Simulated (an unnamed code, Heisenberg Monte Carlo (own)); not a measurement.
# Nd2O3: checking a spin model with pencil and paper

Given the computed couplings of Nd2O3, work out by hand what they imply, and check the program's own numbers.

Calculated with the unnamed code; PBE with U = 6 eV on Nd f; plane-wave spin-polarised DFT, collinear, default PAW files, exchange couplings from one run's states.

In doubt: a part-filled 4f shell, where there is one, can sit in one of many states (step 2), so energies may not be the lowest and differences between runs may mislead; derivatives with an open 4f shell can jump between states (step 2), which bears on exchange couplings and what follows from them.

## (1) The starting structure

The structure is trigonal, space group P-3m1 (No. 164). Conventional cell: a = 3.847 Å, b = 3.847 Å, c = 6.020 Å, α = 90.00°, β = 90.00°, γ = 120.00°. Nd has 7 O at 2.31 to 2.68 Å nearest. Nearest to O lie 4 Nd at 2.31 to 2.39 Å. Nearest to O lie 6 Nd at 2.68 Å. Farther neighbours and most contacts between anions are not listed.

## (2) The couplings

File input.yaml:

```yaml
crystal:
  lattice:
    - [3.8471623259, 0.0, 0.0]
    - [-1.923581163, 3.3317403067, 0.0]
    - [0.0, 0.0, 12.04083086]
  atoms:
    - { symbol: Nd, position: [0.66666667, 0.33333333, 0.37606997], spin: 2.9 }
    - { symbol: Nd, position: [0.66666667, 0.33333333, 0.87606997], spin: -2.9 }
    - { symbol: Nd, position: [0.33333333, 0.66666667, 0.12393003], spin: -2.9 }
    - { symbol: Nd, position: [0.33333333, 0.66666667, 0.62393003], spin: 2.9 }
    - { symbol: O, position: [0.66666667, 0.33333333, 0.17741858] }
    - { symbol: O, position: [0.66666667, 0.33333333, 0.67741858] }
    - { symbol: O, position: [0.33333333, 0.66666667, 0.32258142] }
    - { symbol: O, position: [0.33333333, 0.66666667, 0.82258142] }
    - { symbol: O, position: [0.0, 0.0, 0.0] }
    - { symbol: O, position: [0.0, 0.0, 0.5] }
magnetization:
  spin_polarized: true
kpoints:
  mp_grid: { grid: [8, 8, 3] }
  band_path:
    path:
      - [0.0, 0.0, 0.0]
      - [0.5, 0.0, 0.0]
      - [0.3333333333, 0.3333333333, 0.0]
      - [0.0, 0.0, 0.0]
      - [0.0, 0.0, 0.5]
      - [0.5, 0.0, 0.5]
      - [0.3333333333, 0.3333333333, 0.5]
    npoints: 11
hamiltonian:
  xc: pbe
  hubbard:
    sites: [{ species: Nd, l: f, u_eff: 6.0, starting_ns: occupation_matrices }]
scf:
  occupations: { method: fermi_dirac, width: 0.1 }
  lower_state_search: "off"
output:
  write_bands: true
  eigenstates:
    nscf_kmesh: { grid: [8, 8, 3] }
    top_band: c138
    exchange_couplings: { magnetic: [{ species: Nd }] }
checkpoint:
  read: ground.run
```

Launch:

```bash
$ dft run input.yaml --threads 4 --pin off --max-ram 8192MiB --backend cpu --events-out ev --progress --plain --runs-dir out
```

Numbers of over 12 decimals in the logs are rounded to 6 here.

What it wrote:

```text
[...]
k-point 1 ↑: bands = [... 42 lower, 10.5075, 10.6489, 10.7058, 10.7188, 14.9672, 15.1711, 15.1779, 15.2571, ... 27 higher]
  k-point 2 ↑: bands = [... 42 lower, 10.4435, 10.6193, 10.6896, 10.7561, 14.9685, 15.1508, 15.1978, 15.2824, ... 27 higher]
  k-point 24 ↓: bands = [... 42 lower, 10.3364, 10.5195, 10.5741, 10.5870, 14.8150, 15.0334, 15.1465, 15.1887, ... 27 higher]
Occupation matrices written to <dir>
[key lines of the parts left out:]
SCF converged after 25 iterations (23 of them on 63 bands)
Magnetization: 0.0000 μB (46.0000 up, 46.0000 down)
Free energy (F): -32743.272663 eV
Fermi energy:    12.781333 eV
```

Elapsed: 12 min, on 4 threads of Arm Neoverse V1, shared host; peak memory 3.8 GiB.

This run about the antiferromagnetic state, at constrained moments, gave the couplings below. The convention is E = −Σ J_ij e_i·e_j over ordered pairs of unit vectors, so every pair counts twice and J > 0 favours parallel moments. The Nd atoms that carry the moments see the same couplings, so one of them stands for all; s is +1 for neighbours whose moment is parallel in this state and −1 for opposed ones.

```tsv
distance (Å)	neighbours z	s	J (meV)
3.72	3	+1	0.124
3.76	3	-1	-0.113
3.85	6	+1	0.0644
5.35	3	+1	-0.0123
```

Shells beyond 5.35 Å are left out: from this cut on the running sum stays, over the next shells, within 2.5 % of the sum out to 9.4 Å, so closeness to the program's value is partly built in; the exercise shows the formula.

## (3) Mean-field temperature

In mean field each spin sees h = 2 J₀ m along its own direction, with J₀ = Σ z s J (the 2 comes from counting each pair twice). For classical unit spins m = coth x − 1/x with x = h/k_BT, which is x/3 for small x, so order sets in at k_BT = 2 J₀/3.

| distance (Å) | z × s × J | term (meV) | running J₀ (meV) | 2 J₀/3k_B (K) |
| --- | --- | --- | --- | --- |
| 3.72 | 3 × (+1) × (0.124) | 0.372 | 0.372 | 2.88 |
| 3.76 | 3 × (-1) × (-0.113) | 0.339 | 0.711 | 5.50 |
| 3.85 | 6 × (+1) × (0.0644) | 0.386 | 1.10 | 8.49 |
| 5.35 | 3 × (+1) × (-0.0123) | -0.0369 | 1.06 | 8.20 |

With k_B = 0.08617 meV/K: T = 2 × 1.060 / (3 × 0.08617) = 8.20 K. The program, summing all shells, gives 8.27 K.

## (4) Energies of other orders

The energy of a collinear order is −Σ z s J a spin, with the signs s of that order. Summed by program over every pair out to 9.4 Å, against the free energies of self-consistent runs at a smearing of 0.1 eV (meV a magnetic atom, above «antiferro q=(0,0,1/2) +−−+»; q in fractions of the reciprocal vectors of the smallest cell):

| typed order | from the couplings | self-consistent | largest moment (μB) |
| --- | --- | --- | --- |
| antiferro +− | 0.660 | 0.520 | 2.87 |
| ferro ++ | 0.672 | 0.566 | 2.87 |
| antiferro q=(0,1/2,0) +−+− | 1.14 | 0.768 | 2.87 |
| antiferro q=(0,1/2,0) +−−+ | 1.26 | 0.921 | 2.87 |
| antiferro q=(0,0,1/2) +−+− | 1.36 | 1.08 | 2.87 |

## (5) What came out

```yaml
j0_from_the_table: 1.06 meV
mean_field_temperature_by_hand: 8.20 K
mean_field_temperature_of_the_program: 8.27 K
```

In words: The table gives J₀ = 1.06 meV and a mean-field temperature of 8.20 K, 0.82 % from the program's value. Summed by distance, the neighbours at 3.85 Å support the order most, with 0.386 meV. The couplings miss the energies of the other orders by up to 49 %; leaving out the last 1 Å of pairs moves the sums by under 0.01 meV. Fluctuations lower the estimate: 6.02 K by Tyablikov, 6.05 K by Monte Carlo (own code), smoothed heat-capacity peak and 6.69 K by its susceptibility peak, against 8.27 K in mean field.

**Limits.** This exercise is set only for crystals whose listed pairs give the program's mean-field value within 4 %, so that agreement is no test of the method. Temperatures are for classical spins of fixed length. Couplings of f moments are uncertain: rigid ones can be several times the constrained ones, and both can miss. The cell is a computed entry of a database, at its computed volume; whether it is the phase that this substance takes at low temperature was not checked, so the results belong to this structure alone. The program's own search for lower states was off in the run that this rests on. Open f shells have many stationary orbital fillings and no spin–orbit coupling acts here, so the state need not be the lowest and spin-only moments miss the orbital part.

[Logs and program files are shortened in this print: banners, set-up blocks, solver, clock and traceback lines can be left out without a mark of their own.]

[Logs are printed without paths, hosts, clocks, repeated set-up lines and the standing remarks that a program may print on its own settings, such as how far it seeks lower states.]

[Hosts, paths, dates, database ids (printed as entryN), source tags and the programs' standing remarks are cut or masked in the printed files.]

[Where a cell is said to come from a database of computed structures, the database is the Materials Project.]
